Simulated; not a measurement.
## TiC (Fm-3m): optical mode 1 T1u, singlet against strain, fitted and tested on a withheld row

The database entry behind the starting cell differs from later determinations by our own check (0.1 to 0.3 % short, probably kX units), so it need not match the best structure at ambient conditions.

System: TiC (Fm-3m), 1 C and 1 Ti in the cell. From the study “TiC (Fm-3m) under uniaxial strain along [001]”.

Method: DFT LDA, scalar-relativistic, plane waves, PAW; PAW set soft_1. Settings shared by all rows: cutoff 420 eV. These are harmonic frequencies at zero temperature: anharmonic shifts, linewidths and thermal expansion are left out. The PAW files were made for PBE; the program adapts parts of them to the functional of the run, but their partial waves stay those of PBE, an approximation that was not tested in this session. Only the zone centre was solved, so an instability at another wavevector cannot show here.

Optical modes are counted from below at rest and tracked from member to member by their patterns, and modes that stay within 0.3 cm⁻¹ of each other stand once; labels, where given, are those at rest; the edges not held and the atoms are relaxed in each cell; all runs use 16×16×16 k points and Methfessel-Paxton smearing of 0.2 eV.

Results; the value marked ? is withheld:

```tsv
strain (%)	optical mode 1 T1u, singlet (cm⁻¹)
-4	673.9
-3	641.6
-2	610.7
-1	581.8
0	?
1	529.7
2	505.6
3	482.4
4	460.3
```

**Question.** Fit the rows given and predict the optical mode 1 T1u, singlet at strain = 0 %.

**Law.** A mode that keeps its pattern shifts smoothly with strain, linearly at first; a cubic holds the slope and its change. In symbols, ω = c0 + c1 x + c2 x² + c3 x³, x in %, with optical mode 1 T1u, singlet in cm⁻¹.

**Fit.** Least squares on 8 rows gives c0 = 555.084, c1 = -26.166, c2 = 0.75543 and c3 = -0.034343.

```tsv
strain (%)	computed	fit	computed − fit
-4	673.9	674.03	-0.13
-3	641.6	641.31	0.29
-2	610.7	610.71	-0.01
-1	581.8	582.04	-0.24
1	529.7	529.64	0.06
2	505.6	505.50	0.10
3	482.4	482.46	-0.06
4	460.3	460.31	-0.01
```

At zero strain the mode shifts by -26.2 cm⁻¹, or -4.71 %, for each percent of strain.

**Prediction.** At strain = 0 % the law predicts 555.08 cm⁻¹. The computed value is 554.9 cm⁻¹, 0.18 below the prediction (under 0.1 % of it). The row lies between fitted rows, so this is an interpolation. The miss is about equal to the rms residual of the fit, 0.15.

Measured cost of this study's runs, whether or not they are used above (LDA, TiC, 2 atoms, cutoff 420 eV), all on 4 threads of AMD EPYC (Zen 3), shared host:

| run | k-mesh | runs | wall time |
| --- | --- | --- | --- |
| cell relaxation | 8×8×8 | 1 | 3 s |
| cell relaxation | 16×16×16 | 10 | 4 to 21 s each |
| DFPT phonons | 16×16×16 | 9 | 15 to 36 s each |

[Logs are printed without paths, hosts, clocks, repeated set-up lines and the standing remarks that a program may print on its own settings, such as how far it seeks lower states.]

[Hosts, paths, dates, database ids (printed as entryN), source tags and the programs' standing remarks are cut or masked in the printed files.]
